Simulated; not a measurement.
**Cost against accuracy in the optics of MoSeO (model structure)**

How far do the settings move the optical read-outs of MoSeO (model structure)? The structure is a model built here, which may or may not match a known phase.

Calculated with an electronic-structure code; DFT, PBE, plane-wave PAW, default files, scalar-relativistic, independent-particle optical response without local fields.

Most raw output is cut from this account.

### 1. The starting structure

The cell holds 3 atoms: 1 Mo, 1 Se and 1 O. Its edges and angles: a = 2.951 Å, b = 2.951 Å, c = 29.619 Å, α = 90.0°, β = 90.0°, γ = 120.0°. All S replaced by O in a single layer of MoSeS. Vacuum lies along c. The height across the vacuum is the one that the program set for its solve, not the one typed.

### 2. Relaxation

The structure was built or cut out here, so it is relaxed before any spectrum is computed.

This step: DFT, PBE, plane-wave PAW, default files, scalar-relativistic, relaxation.

Input file input.yaml:

```yaml
crystal:
  lattice:
    - [2.95128919, 0.0, 0.0]
    - [-1.47564459, 2.55589141, 0.0]
    - [0.0, 0.0, 19.20653151]
  atoms:
    - { symbol: Mo, position: [0.0, 0.0, 0.50405145] }
    - { symbol: Se, position: [0.66666667, 0.33333333, 0.42425577] }
    - { symbol: O, position: [0.66666667, 0.33333333, 0.57574423] }
  periodic: [true, true, false]
kpoints:
  mp_grid: { grid: [10, 10, 1] }
scf:
  occupations: { method: fermi_dirac, width: 0.05 }
hamiltonian:
  xc: pbe
  pseudopotentials: { kind: paw }
output:
  forces: true
  stress: true
relax:
  f_tol: 0.02
  max_steps: 50
  cell: {}
```

Command:

```bash
$ dft run input.yaml --threads 4 --pin off --max-ram 8192MiB --backend cpu --events-out ev --progress --plain --runs-dir out
```

Elapsed: 27 s, on 4 threads of Intel Xeon Platinum 8259CL at 2.50GHz (Skylake/Cascade Lake), shared host; peak memory 0.59 GiB.

With the open boundary the program solves in a cell lengthened to 29.6 Å along the normal; volumes below are of that cell.

Relaxation path:

| step | energy less that of the first step (eV) | largest force component (eV/Å) | volume (Å³) |
| --- | --- | --- | --- |
| 1 | 0.0000 | 10.0776 | 223.42 |
| 2 | -1.3251 | 1.3004 | 245.76 |
| 3 | -1.3753 | 0.2932 | 240.82 |
| 4 | -1.3777 | 0.0706 | 241.15 |
| 5 | -1.3781 | 0.0195 | 240.61 |
| 6 | -1.3780 | 0.0001 | 240.85 |
| 7* | -1.3876 | 0.0010 | 240.85 |
| 8 | -1.3875 | 0.0006 | 241.31 |
| 9* | -1.3877 | 0.0006 | 241.31 |

Relaxation steps marked * repeat the geometry before them on a plane-wave basis chosen anew for their cell, so energy and pressure can jump there.

The run keeps the 6 symmetry operations that it works with, so distortions that break them were not tested.

| cell as run | before | after | change |
| --- | --- | --- | --- |
| a (Å) | 2.951 | 3.067 | +3.9 % |
| b (Å) | 2.951 | 3.067 | +3.9 % |

The atoms that moved most (Å, along periodic axes as changes of fractional coordinates times the final cell, across vacuum about the mean position):

| atom | dx | dy | dz | length |
| --- | --- | --- | --- | --- |
| Mo1 | 0.000 | 0.000 | 0.168 | 0.168 |
| O3 | 0.000 | 0.000 | -0.098 | 0.098 |
| Se2 | 0.000 | 0.000 | -0.070 | 0.070 |

The relaxed structure:

```xyz
3
Lattice="3.0672 0.0000 0.0000 -1.5336 2.6562 0.0000 0.0000 0.0000 29.6191" Properties=species:S:1:pos:R:3
Mo    0.0000    0.0000    9.8489
Se    1.5336    0.8854    8.0788
O     1.5336    0.8854   10.9599
```

The relaxation ends with a largest force component of 5.7e-4 eV/Å.

### 3. Spectrum

The spectrum is a sum over vertical transitions between filled and empty bands at the fixed density, so many empty bands are needed.

This step: DFT, PBE, plane-wave PAW, default files, scalar-relativistic, independent-particle optical response without local fields.

Input file input.yaml:

```yaml
crystal:
  lattice:
    - [3.0671563042, -3.0e-09, 0.0]
    - [-1.5335781495, 2.6562352783, 0.0]
    - [0.0, 0.0, 29.6191357608]
  atoms:
    - { symbol: Mo, position: [0.0, 0.0, 0.3325192492] }
    - { symbol: Se, position: [0.6666666667, 0.3333333333, 0.2727565541] }
    - { symbol: O, position: [0.6666666667, 0.3333333333, 0.3700265081] }
  periodic: [true, true, false]
kpoints:
  mp_grid: { grid: [10, 10, 1] }
scf:
  occupations: { method: fixed }
hamiltonian:
  xc: pbe
  pseudopotentials: { kind: paw }
output:
  optics:
    e_range: [0, 10]
    de: 0.05
    sigma: 0.1
    nscf_kmesh: { grid: [18, 18, 1] }
    bands: { spectra_wanted_up_to: 10 }
```

Elapsed: 34 s, on 4 threads; peak memory 1.2 GiB.

Numbers from this step:

```
static polarisability along x                         : 7.283 Å
onset (0.5 % absorbance, or the direct gap if higher) : 1.950 eV
strongest absorbance peak                             : 4.167 eV
peak absorbance                                       : 31.38 %
least direct gap on the mesh                          : 1.950 eV
bands summed                                          : 41
spectra valid up to                                   : 14.93 eV
program's estimate of the k-sum error in Im epsilon   : 0.1 %
electrons in the f-sum                                : 16.81
```

The absorbance of the free sheet, E ∥ x or y has structure finer than the step of the table below, so its rows give means over 0.5 eV, whole bins alone (the curve runs from 0 to 10 eV). Peaks (eV: height): 2.10: 17.4, 2.95: 22.7, 4.15: 31.2, 7.30: 12.7, 9.85: 11.5.

Table of absorbance of the free sheet, E ∥ x or y by photon energy; means over each step:

| photon energy (eV) | absorbance of the free sheet, E ∥ x or y (%) |
| --- | --- |
| 1.5 | 0.00161 |
| 2.0 | 10.1 |
| 2.5 | 10.6 |
| 3.0 | 13.8 |
| 3.5 | 11.5 |
| 4.0 | 26.3 |
| 4.5 | 15.4 |
| 5.0 | 12.3 |
| 5.5 | 9.86 |
| 6.0 | 10.0 |
| 6.5 | 11.3 |
| 7.0 | 10.8 |
| 7.5 | 11.5 |
| 8.0 | 7.91 |
| 8.5 | 6.12 |
| 9.0 | 8.80 |
| 9.5 | 9.86 |

### 4. Line width, 0.2 eV

Only the lines' width or shape changes, not the transitions.

input.yaml: that of step 3 with these lines changed.

```diff
@@ -21,3 +21,3 @@
     de: 0.05
-    sigma: 0.1
+    sigma: 0.2
     nscf_kmesh: { grid: [18, 18, 1] }
```

The job ended after 28 s (4 threads; peak memory 1.2 GiB).

This step gave:

| Quantity | Value |
| --- | --- |
| static polarisability along x | 7.294 Å |
| strongest absorbance peak | 4.110 eV |
| peak absorbance | 27.63 % |
| bands summed | 42 |
| spectra valid up to | 14.70 eV |
| program's estimate of the k-sum error in Im epsilon | 0.82 % |
| electrons in the f-sum | 16.96 |

The absorbance of the free sheet has structure finer than the step of the table below, so its rows give means over 0.5 eV, whole bins alone (the curve runs from 0 to 10 eV). Peaks (eV: height): base run 2.10: 17.4, 2.95: 22.7, 4.15: 31.2, 7.30: 12.7, 9.85: 11.5; line width, 0.2 eV 2.15: 14.7, 2.95: 16.8, 4.10: 27.6.

The runs together. Absorbance of the free sheet against photon energy; means over each step:

| photon energy (eV) | base run (%) | line width, 0.2 eV (%) |
| --- | --- | --- |
| 1.0 | 0 | 0 |
| 1.5 | 0.00161 | 0.172 |
| 2.0 | 10.1 | 9.83 |
| 2.5 | 10.6 | 11.5 |
| 3.0 | 13.8 | 13.8 |
| 3.5 | 11.5 | 12.3 |
| 4.0 | 26.3 | 25.0 |
| 4.5 | 15.4 | 16.8 |
| 5.0 | 12.3 | 12.2 |
| 5.5 | 9.86 | 9.98 |
| 6.0 | 10.0 | 10.2 |
| 6.5 | 11.3 | 11.2 |
| 7.0 | 10.8 | 10.9 |
| 7.5 | 11.5 | 11.2 |
| 8.0 | 7.91 | 8.11 |
| 8.5 | 6.12 | 6.34 |
| 9.0 | 8.80 | 8.64 |
| 9.5 | 9.86 | 9.93 |

The static polarisability hardly moves (7.283 to 7.294 Å), the least direct gap stays at 1.95 eV, the onset stays at 1.95 eV and the strongest peak goes from 4.17 to 4.11 eV, at about the same cost.

### 5. Spin-orbit coupling

Spin-orbit coupling splits p, d and f bands, most on heavy atoms, and doubles the states to solve for.

This step: DFT, PBE, plane-wave PAW, default files, with spin-orbit coupling, independent-particle optical response without local fields.

input.yaml: that of step 4 with these lines changed.

```diff
@@ -16,3 +16,6 @@
   xc: pbe
-  pseudopotentials: { kind: paw }
+  pseudopotentials: { kind: paw_fr }
+magnetization:
+  noncollinear: true
+  spin_orbit: true
 output:
@@ -21,3 +24,3 @@
     de: 0.05
-    sigma: 0.2
+    sigma: 0.1
     nscf_kmesh: { grid: [18, 18, 1] }
```

It took 2.9 min on 4 threads; peak memory 2.4 GiB.

This step gave:

| Property | Result |
| --- | --- |
| onset (0.5 % absorbance, or the direct gap if higher) | 1.858 eV |
| strongest absorbance peak | 4.189 eV |
| peak absorbance | 29.78 % |
| least direct gap on the mesh | 1.858 eV |
| bands summed | 80 |
| spectra valid up to | 14.55 eV |
| program's estimate of the k-sum error in Im epsilon | 0.09 % |
| electrons in the f-sum | 16.65 |

The absorbance of the free sheet has structure finer than the step of the table below, so its rows give means over 0.25 eV, whole bins alone (the curve runs from 0 to 10 eV). Peaks (eV: height): base run 2.100: 17.4, 2.950: 22.7, 4.150: 31.2, 7.300: 12.7, 9.850: 11.5; spin-orbit coupling 2.100: 16.2, 2.950: 19.8, 4.200: 29.7, 7.300: 12.7, 9.800: 11.4.

The runs together. Table of absorbance of the free sheet by photon energy; means over each step:

| photon energy (eV) | base run (%) | spin-orbit coupling (%) |
| --- | --- | --- |
| 1.50 | 0 | 4.9e-4 |
| 1.75 | 0.417 | 1.05 |
| 2.00 | 12.1 | 11.6 |
| 2.25 | 14.3 | 14.3 |
| 2.50 | 10.5 | 10.9 |
| 2.75 | 10.6 | 11.2 |
| 3.00 | 17.8 | 16.9 |
| 3.25 | 7.15 | 8.10 |
| 3.50 | 11.3 | 11.3 |
| 3.75 | 19.0 | 19.2 |
| 4.00 | 26.5 | 25.8 |
| 4.25 | 24.9 | 25.1 |
| 4.50 | 14.1 | 13.9 |
| 4.75 | 13.9 | 14.0 |
| 5.00 | 12.4 | 12.6 |
| 5.25 | 9.46 | 9.63 |
| 5.50 | 9.77 | 9.75 |
| 5.75 | 11.2 | 11.1 |
| 6.00 | 8.82 | 9.17 |
| 6.25 | 11.6 | 11.2 |
| 6.50 | 11.5 | 11.7 |
| 6.75 | 10.1 | 10.5 |
| 7.00 | 10.6 | 10.5 |
| 7.25 | 12.1 | 12.1 |
| 7.50 | 11.0 | 11.0 |
| 7.75 | 10.3 | 10.4 |
| 8.00 | 7.99 | 8.01 |
| 8.25 | 6.29 | 6.43 |
| 8.50 | 6.07 | 6.15 |
| 8.75 | 7.01 | 7.05 |
| 9.00 | 8.41 | 8.47 |
| 9.25 | 10.2 | 10.0 |
| 9.50 | 9.50 | 9.48 |
| 9.75 | 10.9 | 10.9 |

The static polarisability hardly moves (7.283 to 7.294 Å), the least direct gap goes from 1.95 to 1.86 eV, the onset goes from 1.95 to 1.86 eV and the strongest peak goes from 4.17 to 4.19 eV, at 5.1 times the base run's time.

### 6. One more variant

In this try the input is made faulty on purpose, to show what that does.

This step: DFT, PBE, plane-wave PAW, default files, scalar-relativistic, independent-particle optical response without local fields.

input.yaml: that of step 5 with these lines changed.

```diff
@@ -14,8 +14,6 @@
   occupations: { method: fixed }
+  max_iter: 60
 hamiltonian:
   xc: pbe
-  pseudopotentials: { kind: paw_fr }
-magnetization:
-  noncollinear: true
-  spin_orbit: true
+  pseudopotentials: { kind: paw }
 output:
@@ -27 +25,2 @@
     bands: { spectra_wanted_up_to: 10 }
+    scheme: tetrahedron
```

The job ended after 0.03 s (4 threads; peak memory 0.031 GiB).

The run ended with an error.

The program's message: “Error: YAML parse error: error: line 26 column 5: unknown variant `tetrahedron`, expected one of fermi_dirac, gaussian, methfessel_paxton”

The change that led to it: output.optics.scheme = "tetrahedron".

The cure is to go back to the base run's input.

### 7. Biaxial strain, x +6.0 %, y +6.0 %

How does the response follow a deformation of the cell?

input.yaml: that of step 6 with these lines changed.

```diff
@@ -2,4 +2,4 @@
   lattice:
-    - [3.0671563042, -3.0e-09, 0.0]
-    - [-1.5335781495, 2.6562352783, 0.0]
+    - [3.2511856825, -3.2e-09, 0.0]
+    - [-1.6255928385, 2.815609395, 0.0]
     - [0.0, 0.0, 29.6191357608]
@@ -11,6 +11,5 @@
 kpoints:
-  mp_grid: { grid: [10, 10, 1] }
+  mp_grid: { grid: [9, 9, 1] }
 scf:
   occupations: { method: fixed }
-  max_iter: 60
 hamiltonian:
@@ -25,2 +24 @@
     bands: { spectra_wanted_up_to: 10 }
-    scheme: tetrahedron
```

It took 32 s on 4 threads; peak memory 1.3 GiB.

Read-outs, printed or worked out from the files:

| Quantity | Value |
| --- | --- |
| static polarisability along x | 8.468 Å |
| onset (0.5 % absorbance, or the direct gap if higher) | 1.481 eV |
| strongest absorbance peak | 3.749 eV |
| peak absorbance | 27.38 % |
| least direct gap on the mesh | 1.481 eV |
| bands summed | 43 |
| spectra valid up to | 14.35 eV |
| electrons in the f-sum | 16.62 |

The atoms keep their fractional positions in the strained cell; they aren't relaxed.

The absorbance of the free sheet has structure finer than the step of the table below, so its rows give means over 0.25 eV, whole bins alone (the curve runs from 0 to 10 eV). Peaks (eV: height): base run 2.100: 17.4, 2.950: 22.7, 4.150: 31.2, 7.300: 12.7, 9.850: 11.5; biaxial strain, x +6.0 %, y +6.0 % 2.350: 21.3, 3.750: 27.4, 5.450: 13.0, 6.050: 13.4, 9.050: 9.93.

The runs together. Table of absorbance of the free sheet by photon energy; means over each step:

| photon energy (eV) | base run (%) | biaxial strain, x +6.0 %, y +6.0 % (%) |
| --- | --- | --- |
| 1.00 | 0 | 0 |
| 1.25 | 0 | 0.0993 |
| 1.50 | 0 | 6.30 |
| 1.75 | 0.417 | 12.5 |
| 2.00 | 12.1 | 14.4 |
| 2.25 | 14.3 | 17.9 |
| 2.50 | 10.5 | 8.96 |
| 2.75 | 10.6 | 4.31 |
| 3.00 | 17.8 | 7.29 |
| 3.25 | 7.15 | 13.5 |
| 3.50 | 11.3 | 16.8 |
| 3.75 | 19.0 | 24.2 |
| 4.00 | 26.5 | 12.8 |
| 4.25 | 24.9 | 12.1 |
| 4.50 | 14.1 | 11.9 |
| 4.75 | 13.9 | 12.1 |
| 5.00 | 12.4 | 9.43 |
| 5.25 | 9.46 | 11.6 |
| 5.50 | 9.77 | 11.7 |
| 5.75 | 11.2 | 7.62 |
| 6.00 | 8.82 | 12.0 |
| 6.25 | 11.6 | 12.4 |
| 6.50 | 11.5 | 10.1 |
| 6.75 | 10.1 | 9.88 |
| 7.00 | 10.6 | 5.74 |
| 7.25 | 12.1 | 5.50 |
| 7.50 | 11.0 | 5.96 |
| 7.75 | 10.3 | 3.70 |
| 8.00 | 7.99 | 3.77 |
| 8.25 | 6.29 | 4.41 |
| 8.50 | 6.07 | 6.32 |
| 8.75 | 7.01 | 8.21 |
| 9.00 | 8.41 | 9.36 |
| 9.25 | 10.2 | 7.47 |
| 9.50 | 9.50 | 7.14 |
| 9.75 | 10.9 | 8.62 |

The static polarisability goes from 7.28 to 8.47 Å, the least direct gap goes from 1.95 to 1.48 eV, the onset goes from 1.95 to 1.48 eV and the strongest peak goes from 4.17 to 3.75 eV, at about the same cost.

### 8. Sum at the mesh points, 17×17×1

How good is the plain sum over mesh points?

input.yaml: that of step 7 with these lines changed.

```diff
@@ -2,4 +2,4 @@
   lattice:
-    - [3.2511856825, -3.2e-09, 0.0]
-    - [-1.6255928385, 2.815609395, 0.0]
+    - [3.0671563042, -3.0e-09, 0.0]
+    - [-1.5335781495, 2.6562352783, 0.0]
     - [0.0, 0.0, 29.6191357608]
@@ -11,3 +11,3 @@
 kpoints:
-  mp_grid: { grid: [9, 9, 1] }
+  mp_grid: { grid: [10, 10, 1] }
 scf:
@@ -22,3 +22,4 @@
     sigma: 0.1
-    nscf_kmesh: { grid: [18, 18, 1] }
+    nscf_kmesh: { grid: [17, 17, 1] }
+    kdotp_interpolation: "off"
     bands: { spectra_wanted_up_to: 10 }
```

It took 18 s on 4 threads; peak memory 0.84 GiB; 67 s of CPU time.

Read-outs, printed or worked out from the files:

```
static polarisability along x : 7.282 Å
least direct gap on the mesh  : 1.968 eV
bands summed                  : 41
spectra valid up to           : 14.97 eV
electrons in the f-sum        : 16.81
```

The sum runs over mesh points 0.14 Å⁻¹ apart with no interpolation, so peaks are partly noise of the mesh and static values carry its error.

The absorbance of the free sheet has structure finer than the step of the table below, so its rows give means over 0.25 eV, whole bins alone (the curve runs from 0 to 10 eV). Peaks (eV: height): base run 2.100: 17.4, 2.950: 22.7, 4.150: 31.2, 7.300: 12.7, 9.850: 11.5; sum at the mesh points, 17×17×1 2.050: 17.4, 2.950: 22.5, 4.000: 29.4, 6.250: 13.0, 7.250: 13.0, 9.550: 13.1.

The runs together. Table of absorbance of the free sheet by photon energy; means over each step:

| photon energy (eV) | base run (%) | sum at the mesh points, 17×17×1 (%) |
| --- | --- | --- |
| 1.50 | 0 | 0 |
| 1.75 | 0.417 | 0.421 |
| 2.00 | 12.1 | 12.1 |
| 2.25 | 14.3 | 14.3 |
| 2.50 | 10.5 | 10.4 |
| 2.75 | 10.6 | 10.7 |
| 3.00 | 17.8 | 17.8 |
| 3.25 | 7.15 | 7.24 |
| 3.50 | 11.3 | 11.4 |
| 3.75 | 19.0 | 18.0 |
| 4.00 | 26.5 | 28.0 |
| 4.25 | 24.9 | 23.4 |
| 4.50 | 14.1 | 15.5 |
| 4.75 | 13.9 | 13.7 |
| 5.00 | 12.4 | 12.2 |
| 5.25 | 9.46 | 8.85 |
| 5.50 | 9.77 | 11.2 |
| 5.75 | 11.2 | 10.1 |
| 6.00 | 8.82 | 9.17 |
| 6.25 | 11.6 | 11.9 |
| 6.50 | 11.5 | 11.1 |
| 6.75 | 10.1 | 10.7 |
| 7.00 | 10.6 | 10.2 |
| 7.25 | 12.1 | 12.5 |
| 7.50 | 11.0 | 10.9 |
| 7.75 | 10.3 | 10.4 |
| 8.00 | 7.99 | 7.85 |
| 8.25 | 6.29 | 6.24 |
| 8.50 | 6.07 | 6.53 |
| 8.75 | 7.01 | 6.71 |
| 9.00 | 8.41 | 8.92 |
| 9.25 | 10.2 | 8.31 |
| 9.50 | 9.50 | 10.8 |
| 9.75 | 10.9 | 11.7 |

The static polarisability stays at 7.28 Å and the least direct gap goes from 1.95 to 1.97 eV, in 54 % of the base run's time.

### 9. Runs side by side

Missteps, static runs and runs along another axis are left out of this table.

Times are for 4 threads of Intel Xeon Platinum 8259CL at 2.50GHz (Skylake/Cascade Lake), shared host. The runs compared:

| no. | run | static polarisability along x (Å) | least direct gap on the mesh (eV) | time | memory (GiB) |
| --- | --- | --- | --- | --- | --- |
| 1 | spectrum | 7.283 | 1.950 | 34 s | 1.2 |
| 2 | line width, 0.2 eV | 7.294 | 1.950 | 28 s | 1.2 |
| 3 | spin-orbit coupling | 7.294 | 1.858 | 2.9 min | 2.4 |
| 4 | biaxial strain, x +6.0 %, y +6.0 % | 8.468 | 1.481 | 32 s | 1.3 |
| 5 | sum at the mesh points, 17×17×1 (k not converged) | 7.282 | 1.968 | 18 s | 0.84 |

### 10. What came out

```yaml
static_polarisability_along_x: 7.28 Å
onset_0p5_absorbance_or_the_direct_gap_if_higher: 1.95 eV
strongest_absorbance_peak: 4.17 eV
peak_absorbance: 31.4 %
```

In words: The static polarisability, missteps apart, moves most in “biaxial strain, x +6.0 %, y +6.0 %” (+16 %). It changes by under 1 % in “spin-orbit coupling”, “line width, 0.2 eV” and “sum at the mesh points, 17×17×1”. Lines 0.1 eV wide carry a tail of absorption under the direct gap, past the threshold already at 1.82 eV. Across the runs of step 9 the static polarisability along x runs from 7.28 Å (sum at the mesh points, 17×17×1 (k not converged)) to 8.47 Å (biaxial strain, x +6.0 %, y +6.0 %), while the wall time spans a factor of 9.5. Excitons and phonon-assisted transitions are missing, and so are local fields; PBE gaps are as a rule too small, which pulls the onset down and the polarisability up. In the base run ε includes the program's bounded estimate of what the bands above those summed add. In the base run the cell is 29.6 Å high, and the in-plane polarisability is (ε − 1) times that height over 4π; a run in another cell uses its own height.

[Logs are printed without paths, hosts, clocks, repeated set-up lines and the standing remarks that a program may print on its own settings, such as how far it seeks lower states.]

[Hosts, paths, dates, database ids (printed as entryN), source tags and the programs' standing remarks are cut or masked in the printed files.]
